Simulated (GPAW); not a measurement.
# MgO (Periclase): what the settings do to the optical spectrum

Aim: to see which settings the spectrum of MgO (Periclase) depends on, and what each costs. The cell comes from an older database entry, whose edges can differ from later determinations, mostly by under a per cent.

Program: GPAW 26.7.0. Level of theory: DFT, PBE, plane-wave PAW (GPAW data sets), scalar-relativistic, RPA, optical limit. Results are calculated unless marked as measured.

The database entry behind the starting cell differs from later determinations by our own check (about 0.1 % long), so it need not match the best structure at ambient conditions.

## 1. Set-up

The structure is cubic, space group Fm-3m (No. 225). Conventional cell: a = 4.217 Å, b = 4.217 Å, c = 4.217 Å, α = 90.00°, β = 90.00°, γ = 90.00°. Nearest to Mg lie 6 O at 2.11 Å. Nearest to O lie 6 Mg at 2.11 Å. Farther neighbours and most contacts between anions are not listed.

As a file:

```cif
data_structure
_symmetry_space_group_name_H-M 'P 1'
_symmetry_Int_Tables_number 1
_cell_length_a 2.9819
_cell_length_b 2.9819
_cell_length_c 2.9819
_cell_angle_alpha 60.000
_cell_angle_beta 60.000
_cell_angle_gamma 60.000
_cell_volume 18.75
loop_
_atom_site_label
_atom_site_type_symbol
_atom_site_fract_x
_atom_site_fract_y
_atom_site_fract_z
_atom_site_occupancy
Mg1 Mg 0.00000 0.00000 0.00000 1
O2 O 0.50000 0.50000 0.50000 1
```

## 2. Ground state

First the ground state: is it a metal or has it a gap?

This step: DFT, PBE, plane-wave PAW (GPAW data sets), scalar-relativistic, ground state (GPAW 26.7.0).

gs.py reads:

```python
from ase import Atoms
from ase.dft.bandgap import bandgap
from gpaw import GPAW, PW, FermiDirac

atoms = Atoms(['Mg', 'O'],
              cell=[[0.000000000000, 2.108500000000, 2.108500000000],
                    [2.108500000000, 0.000000000000, 2.108500000000],
                    [2.108500000000, 2.108500000000, 0.000000000000]],
              scaled_positions=[[0.000000000000, 0.000000000000, 0.000000000000],
                                [0.500000000000, 0.500000000000, 0.500000000000]],
              pbc=[True, True, True])
atoms.calc = GPAW(mode=PW(550), xc='PBE', kpts={'size': (10, 10, 10), 'gamma': True},
                  occupations=FermiDirac(0.05), maxiter=150, txt='gs.txt')
print('energy (eV)', atoms.get_potential_energy())
print('Fermi level (eV)', atoms.calc.get_fermi_level())
print('valence electrons', atoms.calc.get_number_of_electrons())
print('gap (eV)', bandgap(atoms.calc, output=None)[0])
print('direct gap (eV)', bandgap(atoms.calc, direct=True, output=None)[0])
atoms.calc.write('gs.gpw')
```

The run is started by

```console
$ OMP_NUM_THREADS=1 python gs.py
```

Numbers of over 12 decimals in the logs are rounded to 6 here.

The log of the run:

```text
__  _  _
 | _ |_)|_||  |
 |__||  | ||/\| - 26.7.0

Versions:
  Python: 3.12.14
  ASE:    3.29.0
  Numpy:  2.5.5
  Scipy:  1.18.1
  Libxc:  7.0.0

Input parameters:
  mode=PW(ecut=550.0),
  kpts=MonkhorstPack(size=(10, 10, 10), gamma=True),
  maxiter=150,
  occupations=Occupations(name='fermi-dirac', width=0.05, fixmagmom=False),
  xc=XC(name='PBE')

Diagonalizing LCAO Hamiltonian
Converting LCAO to pw mode

[...]
|          1 |       -34.298 |     2.000 |
|          2 |       -34.298 |     2.000 |
[...]
|         10 |        29.145 |     0.000 |
|         11 |        29.145 |     0.000 |

Gap: 4.715 eV
Transition (v -> c):
  (s=0, k=0, n=7, [0.00, 0.00, 0.00]) -> (s=0, k=0, n=8, [0.00, 0.00, 0.00])
No difference between direct/indirect transitions

--- standard output ---
energy (eV) -12.015066
Fermi level (eV) 5.820911
valence electrons 16.0
gap (eV) 4.715153
direct gap (eV) 4.715153
[key lines of the parts left out:]
Converged in 8 steps
Free energy:     -12.015066
dipole moment: (-6.047628, -6.047628, -6.047628)  # |e|*Ang
```

It took 15 s on 1 thread of Arm Neoverse N1, shared host; peak memory 0.13 GiB.

Read-outs, printed or worked out from the files:

- energy: -12.02 eV
- Fermi energy: 5.821 eV
- gap on the k-mesh: 4.715 eV
- direct gap on the mesh: 4.715 eV
- electrons: 16

There is a gap, 4.72 eV on this mesh (points off the mesh can give less), so no carriers' term is needed.

## 3. Bands for the response

At the fixed density, many empty bands are solved on the mesh of the response, since the spectrum sums over them.

This step: DFT, PBE, plane-wave PAW (GPAW data sets), scalar-relativistic, bands at fixed density (GPAW 26.7.0).

nscf.py reads:

```python
from ase.dft.bandgap import bandgap
from gpaw import GPAW, FermiDirac

calc = GPAW('gs.gpw').fixed_density(kpts={'size': (17, 17, 17), 'gamma': True}, nbands=28, convergence={'bands': 22},
                                    occupations=FermiDirac(0.001), txt='nscf.txt')
print('gap (eV)', bandgap(calc, output=None)[0])
print('direct gap (eV)', bandgap(calc, direct=True, output=None)[0])
print('top band over the Fermi level (eV)', min(calc.get_eigenvalues(kpt=k)[21] for k in range(len(calc.get_ibz_k_points()))) - calc.get_fermi_level())
calc.write('full.gpw', mode='all')
```

The run is started by

```console
$ OMP_NUM_THREADS=1 python nscf.py
```

The log of the run:

```text
Diagonalizing LCAO Hamiltonian
Converting LCAO to pw mode
convergence criteria:
- Maximum integral of absolute [eigenst]ate change: 4e-08 eV^2 / valence electron
maximum number of iterations: 150

SCF iterations
|iter     |      energy | eigst |  dens |
|iter:   1||             | +3.06 |       |
|iter:   2||             | +1.22 |       |
|iter:   3||             | -0.43 |       |
|iter:   4||             | -2.56 |       |
|iter:   5||             | -4.05 |       |
|iter:   6||             | -6.14 |       |
|iter:   7||             | -7.38 |       |
|iter:   8||             | -8.10c|       |
SCF steps: 8
  __  _  _
 | _ |_)|_||  |
 |__||  | ||/\| - 26.7.0

Versions:
  Python: 3.12.14
  ASE:    3.29.0
  Numpy:  2.5.5
  Scipy:  1.18.1
  Libxc:  7.0.0

Input parameters:
  mode=PW(ecut=550.0),
  convergence={'bands': 22},
  gpts=array([18, 18, 18]),
  kpts=MonkhorstPack(size=(17, 17, 17), gamma=True),
  maxiter=150,
  nbands=28,
  occupations=Occupations(name='fermi-dirac', width=0.001, fixmagmom=False),
  parallel={},
  xc=XC(name='PBE')

--- standard output ---
gap (eV) 4.715153
direct gap (eV) 4.715153
top band over the Fermi level (eV) 36.542055
```

It took 83 s on 1 thread; peak memory 0.19 GiB.

## 4. Dielectric function, RPA

Local fields let the induced charge screen the field inside the cell, which as a rule lowers ε, most along directions where the density is uneven.

This step: DFT, PBE, plane-wave PAW (GPAW data sets), scalar-relativistic, RPA, optical limit (GPAW 26.7.0).

df.py reads:

```python
from gpaw.response.df import DielectricFunction

df = DielectricFunction('full.gpw', frequencies={'type': 'nonlinear', 'domega0': 0.03, 'omega2': 8},
                        ecut=70,
                        eta=0.12,
                        nbands=22,
                        txt='df.txt')
for direction in ['x']:
    df.get_dielectric_function(xc='RPA', direction=direction, filename=f'df_{direction}.csv')
```

The run is started by

```console
$ OMP_NUM_THREADS=1 python df.py
```

The log of the run:

```text
Using integrator: PointIntegrator
NonLinearFrequencyDescriptor(from 0.000 to 119.164 eV, 555 points)
Nonperiodic BCs:  [False False False]
Using integrator: PointIntegrator
NonLinearFrequencyDescriptor(from 0.000 to 119.164 eV, 555 points)
Nonperiodic BCs:  [False False False]

Calculating chi0 body with:
    Ground state adapter containing:
    Number of spins: 1
    Number of kpoints: 4913
    Number of irreducible kpoints: 165
    Number of completely occupied states: 8
    Number of partially occupied states: 8

    Linear response parametrization:
    q_c: [0.0, 0.0, 0.0]
[...]
Calculating chi0 optical extensions with:
    Ground state adapter containing:
    Number of spins: 1
    Number of kpoints: 4913
    Number of irreducible kpoints: 165
    Number of completely occupied states: 8
    Number of partially occupied states: 8

    Linear response parametrization:
    Number of frequency points: 555
    Planewave cutoff: 70.0
    Number of bands: 22
    Number of planewaves: 27
    Broadening (eta): 0.12
Integrating chi0 head and wings.

Symmetries of q_c:
    Direct symmetries (Uq -> q): 48
    Indirect symmetries (TUq -> q): 0
In total 48 allowed symmetries.

165 groups of equivalent kpoints. 96.641563% reduction.

Integral kind: spectral function wings
```

Wall time 18 s (1 thread); peak memory 0.22 GiB.

Read-outs, printed or worked out from the files:

- electronic dielectric constant ε∞, mean over x, y and z (by symmetry where fewer were run): 3.025
- main peak of Im epsilon, first axis: 11.16 eV

Values under the direct gap are tails of Lorentzian lines. The Im ε, E ∥ x by photon energy; read off at these points:

| photon energy (eV) | Im ε, E ∥ x |
| --- | --- |
| 0.000 | 0 |
| 0.250 | 0.00119 |
| 0.500 | 0.00239 |
| 0.750 | 0.00362 |
| 1.000 | 0.00490 |
| 1.250 | 0.00624 |
| 1.500 | 0.00767 |
| 1.750 | 0.00922 |
| 2.000 | 0.0109 |
| 2.250 | 0.0128 |
| 2.500 | 0.0149 |
| 2.750 | 0.0174 |
| 3.000 | 0.0204 |
| 3.250 | 0.0240 |
| 3.500 | 0.0285 |
| 3.750 | 0.0347 |
| 4.000 | 0.0438 |
| 4.250 | 0.0593 |
| 4.500 | 0.0971 |
| 4.750 | 0.220 |
| 5.000 | 0.552 |
| 5.250 | 0.583 |
| 5.500 | 0.784 |
| 5.615 | 1.04 |
| 5.750 | 0.712 |
| 6.000 | 0.882 |
| 6.250 | 1.20 |
| 6.500 | 0.938 |
| 6.750 | 1.08 |
| 7.000 | 1.25 |
| 7.250 | 1.41 |
| 7.500 | 1.40 |
| 7.750 | 1.49 |
| 8.000 | 1.83 |
| 8.250 | 2.23 |
| 8.500 | 2.48 |
| 8.750 | 3.48 |
| 9.000 | 3.06 |
| 9.250 | 3.15 |
| 9.500 | 2.75 |
| 9.684 | 3.13 |
| 9.750 | 3.06 |
| 10.000 | 2.44 |
| 10.250 | 2.89 |
| 10.500 | 3.17 |
| 10.750 | 3.44 |
| 11.000 | 4.37 |
| 11.177 | 4.87 |
| 11.250 | 4.63 |
| 11.500 | 3.62 |
| 11.750 | 3.19 |
| 12.000 | 2.92 |
| 12.250 | 2.50 |
| 12.500 | 2.32 |
| 12.750 | 2.29 |
| 13.000 | 2.24 |
| 13.250 | 2.04 |
| 13.500 | 1.59 |
| 13.750 | 1.60 |

The most distinct maxima of the Im ε, E ∥ x lie at 8.77 and 11.18 eV, the highest at 11.2 eV. 

## 5. Scissors of 0.25 eV

The gap is opened by hand; the transitions move up and the static response falls.

df.py, as its differences from that of step 4:

```diff
@@ -6,2 +6,3 @@
                         nbands=22,
+                        eshift=0.25,
                         txt='df.txt')
```

The run is started by

```console
$ OMP_NUM_THREADS=1 python df.py
```

The log of the run:

```text
Using integrator: PointIntegrator
NonLinearFrequencyDescriptor(from 0.000 to 119.164 eV, 555 points)
Nonperiodic BCs:  [False False False]
Using integrator: PointIntegrator
NonLinearFrequencyDescriptor(from 0.000 to 119.164 eV, 555 points)
Nonperiodic BCs:  [False False False]

Calculating chi0 body with:
    Ground state adapter containing:
    Number of spins: 1
    Number of kpoints: 4913
    Number of irreducible kpoints: 165
    Number of completely occupied states: 8
    Number of partially occupied states: 8

    Linear response parametrization:
    q_c: [0.0, 0.0, 0.0]
[...]
Calculating chi0 optical extensions with:
    Ground state adapter containing:
    Number of spins: 1
    Number of kpoints: 4913
    Number of irreducible kpoints: 165
    Number of completely occupied states: 8
    Number of partially occupied states: 8

    Linear response parametrization:
    Number of frequency points: 555
    Planewave cutoff: 70.0
    Number of bands: 22
    Number of planewaves: 27
    Broadening (eta): 0.12
Integrating chi0 head and wings.

Symmetries of q_c:
    Direct symmetries (Uq -> q): 48
    Indirect symmetries (TUq -> q): 0
In total 48 allowed symmetries.

165 groups of equivalent kpoints. 96.641563% reduction.

Integral kind: spectral function wings
```

Run time: 18 s. Hardware: 1 thread; peak memory 0.22 GiB.

Read-outs, printed or worked out from the files:

```
electronic dielectric constant ε∞, mean over x, y and z (by symmetry where fewer were run) : 2.981
main peak of Im epsilon, first axis                                                        : 11.41 eV
```

The Im ε has structure finer than the step of the table below, so its rows give means over 0.5 eV, whole bins alone (the curve runs from 0 to 14.0 eV). Peaks (eV: height): base run 8.77: 3.49, 11.18: 4.87; scissors of 0.25 eV 8.96: 3.48, 11.40: 4.87.

The runs together. The Im ε by photon energy; means over each step:

| photon energy (eV) | base run | scissors of 0.25 eV |
| --- | --- | --- |
| 0.5 | 0.00239 | 0.00219 |
| 1.0 | 0.00491 | 0.00448 |
| 1.5 | 0.00769 | 0.00699 |
| 2.0 | 0.0109 | 0.00988 |
| 2.5 | 0.0150 | 0.0134 |
| 3.0 | 0.0205 | 0.0180 |
| 3.5 | 0.0288 | 0.0246 |
| 4.0 | 0.0448 | 0.0356 |
| 4.5 | 0.114 | 0.0631 |
| 5.0 | 0.464 | 0.258 |
| 5.5 | 0.793 | 0.624 |
| 6.0 | 0.890 | 0.800 |
| 6.5 | 1.05 | 1.11 |
| 7.0 | 1.28 | 1.08 |
| 7.5 | 1.39 | 1.36 |
| 8.0 | 1.82 | 1.59 |
| 8.5 | 2.72 | 2.17 |
| 9.0 | 3.15 | 3.07 |
| 9.5 | 2.92 | 3.03 |
| 10.0 | 2.61 | 2.86 |
| 10.5 | 3.19 | 2.83 |
| 11.0 | 4.29 | 3.54 |
| 11.5 | 3.66 | 4.39 |
| 12.0 | 2.93 | 3.22 |
| 12.5 | 2.35 | 2.52 |
| 13.0 | 2.22 | 2.27 |
| 13.5 | 1.68 | 2.01 |

ε∞ goes from 3.02 to 2.98 and the main peak goes from 11.2 to 11.4 eV, at about the same cost with the bands' step included (this step alone took 18 s, against 18 s).

## 6. Scissors of 0.5 eV

A scissors shift moves all empty bands up rigidly, as a cheap stand-in for the quasiparticle correction.

df.py, as its differences from that of step 5:

```diff
@@ -6,3 +6,3 @@
                         nbands=22,
-                        eshift=0.25,
+                        eshift=0.5,
                         txt='df.txt')
```

The run is started by

```console
$ OMP_NUM_THREADS=1 python df.py
```

The log of the run:

```text
Using integrator: PointIntegrator
NonLinearFrequencyDescriptor(from 0.000 to 119.164 eV, 555 points)
Nonperiodic BCs:  [False False False]
Using integrator: PointIntegrator
NonLinearFrequencyDescriptor(from 0.000 to 119.164 eV, 555 points)
Nonperiodic BCs:  [False False False]

Calculating chi0 body with:
    Ground state adapter containing:
    Number of spins: 1
    Number of kpoints: 4913
    Number of irreducible kpoints: 165
    Number of completely occupied states: 8
    Number of partially occupied states: 8

    Linear response parametrization:
    q_c: [0.0, 0.0, 0.0]
[...]
Calculating chi0 optical extensions with:
    Ground state adapter containing:
    Number of spins: 1
    Number of kpoints: 4913
    Number of irreducible kpoints: 165
    Number of completely occupied states: 8
    Number of partially occupied states: 8

    Linear response parametrization:
    Number of frequency points: 555
    Planewave cutoff: 70.0
    Number of bands: 22
    Number of planewaves: 27
    Broadening (eta): 0.12
Integrating chi0 head and wings.

Symmetries of q_c:
    Direct symmetries (Uq -> q): 48
    Indirect symmetries (TUq -> q): 0
In total 48 allowed symmetries.

165 groups of equivalent kpoints. 96.641563% reduction.

Integral kind: spectral function wings
```

Run time: 18 s. Hardware: 1 thread; peak memory 0.22 GiB.

Numbers from this step:

| Property | Result |
| --- | --- |
| electronic dielectric constant ε∞, mean over x, y and z (by symmetry where fewer were run) | 2.939 |
| main peak of Im epsilon, first axis | 11.66 eV |

The Im ε has structure finer than the step of the table below, so its rows give means over 0.5 eV, whole bins alone (the curve runs from 0 to 14.0 eV). Peaks (eV: height): base run 8.77: 3.49, 11.18: 4.87; scissors of 0.5 eV 9.22: 3.51, 11.63: 4.86.

The runs together. The Im ε by photon energy; means over each step:

| photon energy (eV) | base run | scissors of 0.5 eV |
| --- | --- | --- |
| 0.5 | 0.00239 | 0.00201 |
| 1.0 | 0.00491 | 0.00410 |
| 1.5 | 0.00769 | 0.00638 |
| 2.0 | 0.0109 | 0.00897 |
| 2.5 | 0.0150 | 0.0121 |
| 3.0 | 0.0205 | 0.0160 |
| 3.5 | 0.0288 | 0.0214 |
| 4.0 | 0.0448 | 0.0296 |
| 4.5 | 0.114 | 0.0456 |
| 5.0 | 0.464 | 0.115 |
| 5.5 | 0.793 | 0.463 |
| 6.0 | 0.890 | 0.793 |
| 6.5 | 1.05 | 0.891 |
| 7.0 | 1.28 | 1.05 |
| 7.5 | 1.39 | 1.28 |
| 8.0 | 1.82 | 1.39 |
| 8.5 | 2.72 | 1.82 |
| 9.0 | 3.15 | 2.73 |
| 9.5 | 2.92 | 3.15 |
| 10.0 | 2.61 | 2.93 |
| 10.5 | 3.19 | 2.62 |
| 11.0 | 4.29 | 3.20 |
| 11.5 | 3.66 | 4.28 |
| 12.0 | 2.93 | 3.67 |
| 12.5 | 2.35 | 2.94 |
| 13.0 | 2.22 | 2.34 |
| 13.5 | 1.68 | 2.22 |

ε∞ goes from 3.02 to 2.94 and the main peak goes from 11.2 to 11.7 eV, at about the same cost with the bands' step included (this step alone took 18 s, against 18 s).

## 7. Scissors of 0.75 eV

df.py, as its differences from that of step 6:

```diff
@@ -6,3 +6,3 @@
                         nbands=22,
-                        eshift=0.5,
+                        eshift=0.75,
                         txt='df.txt')
```

The run is started by

```console
$ OMP_NUM_THREADS=1 python df.py
```

The log of the run:

```text
Using integrator: PointIntegrator
NonLinearFrequencyDescriptor(from 0.000 to 119.164 eV, 555 points)
Nonperiodic BCs:  [False False False]
Using integrator: PointIntegrator
NonLinearFrequencyDescriptor(from 0.000 to 119.164 eV, 555 points)
Nonperiodic BCs:  [False False False]

Calculating chi0 body with:
    Ground state adapter containing:
    Number of spins: 1
    Number of kpoints: 4913
    Number of irreducible kpoints: 165
    Number of completely occupied states: 8
    Number of partially occupied states: 8

    Linear response parametrization:
    q_c: [0.0, 0.0, 0.0]
[...]
Calculating chi0 optical extensions with:
    Ground state adapter containing:
    Number of spins: 1
    Number of kpoints: 4913
    Number of irreducible kpoints: 165
    Number of completely occupied states: 8
    Number of partially occupied states: 8

    Linear response parametrization:
    Number of frequency points: 555
    Planewave cutoff: 70.0
    Number of bands: 22
    Number of planewaves: 27
    Broadening (eta): 0.12
Integrating chi0 head and wings.

Symmetries of q_c:
    Direct symmetries (Uq -> q): 48
    Indirect symmetries (TUq -> q): 0
In total 48 allowed symmetries.

165 groups of equivalent kpoints. 96.641563% reduction.

Integral kind: spectral function wings
```

Run time: 18 s. Hardware: 1 thread; peak memory 0.22 GiB.

Read-outs, printed or worked out from the files:

* electronic dielectric constant ε∞, mean over x, y and z (by symmetry where fewer were run): 2.899
* main peak of Im epsilon, first axis: 11.91 eV

The Im ε has structure finer than the step of the table below, so its rows give means over 0.25 eV, whole bins alone (the curve runs from 0 to 14.0 eV). Peaks (eV: height): base run 8.767: 3.49, 11.177: 4.87; scissors of 0.75 eV 9.483: 3.53, 11.944: 4.84.

The runs together. Table of Im ε by photon energy; means over each step:

| photon energy (eV) | base run | scissors of 0.75 eV |
| --- | --- | --- |
| 0.25 | 0.00119 | 9.2e-4 |
| 0.50 | 0.00239 | 0.00185 |
| 0.75 | 0.00362 | 0.00279 |
| 1.00 | 0.00490 | 0.00377 |
| 1.25 | 0.00625 | 0.00478 |
| 1.50 | 0.00768 | 0.00584 |
| 1.75 | 0.00923 | 0.00697 |
| 2.00 | 0.0109 | 0.00817 |
| 2.25 | 0.0128 | 0.00948 |
| 2.50 | 0.0150 | 0.0109 |
| 2.75 | 0.0174 | 0.0125 |
| 3.00 | 0.0204 | 0.0143 |
| 3.25 | 0.0240 | 0.0164 |
| 3.50 | 0.0286 | 0.0188 |
| 3.75 | 0.0349 | 0.0216 |
| 4.00 | 0.0441 | 0.0252 |
| 4.25 | 0.0601 | 0.0297 |
| 4.50 | 0.102 | 0.0359 |
| 4.75 | 0.228 | 0.0451 |
| 5.00 | 0.511 | 0.0610 |
| 5.25 | 0.601 | 0.103 |
| 5.50 | 0.824 | 0.230 |
| 5.75 | 0.765 | 0.509 |
| 6.00 | 0.873 | 0.603 |
| 6.25 | 1.18 | 0.826 |
| 6.50 | 0.990 | 0.767 |
| 6.75 | 1.08 | 0.873 |
| 7.00 | 1.28 | 1.18 |
| 7.25 | 1.38 | 0.994 |
| 7.50 | 1.38 | 1.08 |
| 7.75 | 1.55 | 1.28 |
| 8.00 | 1.82 | 1.38 |
| 8.25 | 2.20 | 1.38 |
| 8.50 | 2.60 | 1.55 |
| 8.75 | 3.29 | 1.82 |
| 9.00 | 3.07 | 2.20 |
| 9.25 | 3.09 | 2.60 |
| 9.50 | 2.81 | 3.29 |
| 9.75 | 2.99 | 3.08 |
| 10.00 | 2.48 | 3.09 |
| 10.25 | 2.85 | 2.81 |
| 10.50 | 3.19 | 2.99 |
| 10.75 | 3.46 | 2.48 |
| 11.00 | 4.37 | 2.86 |
| 11.25 | 4.55 | 3.20 |
| 11.50 | 3.61 | 3.47 |
| 11.75 | 3.20 | 4.37 |
| 12.00 | 2.94 | 4.55 |
| 12.25 | 2.50 | 3.60 |
| 12.50 | 2.33 | 3.20 |
| 12.75 | 2.28 | 2.95 |
| 13.00 | 2.23 | 2.50 |
| 13.25 | 2.04 | 2.33 |
| 13.50 | 1.62 | 2.28 |
| 13.75 | 1.61 | 2.24 |

ε∞ goes from 3.02 to 2.90 and the main peak goes from 11.2 to 11.9 eV, at about the same cost with the bands' step included (this step alone took 18 s, against 18 s).

(Part 1 of 2 ends here.)

[Machine, clock and banner lines and Python warnings are left out of the logs.]

[Logs are printed without paths, hosts, clocks, repeated set-up lines and the standing remarks that a program may print on its own settings, such as how far it seeks lower states.]

[Hosts, paths, dates, database ids (printed as entryN), source tags and the programs' standing remarks are cut or masked in the printed files.]
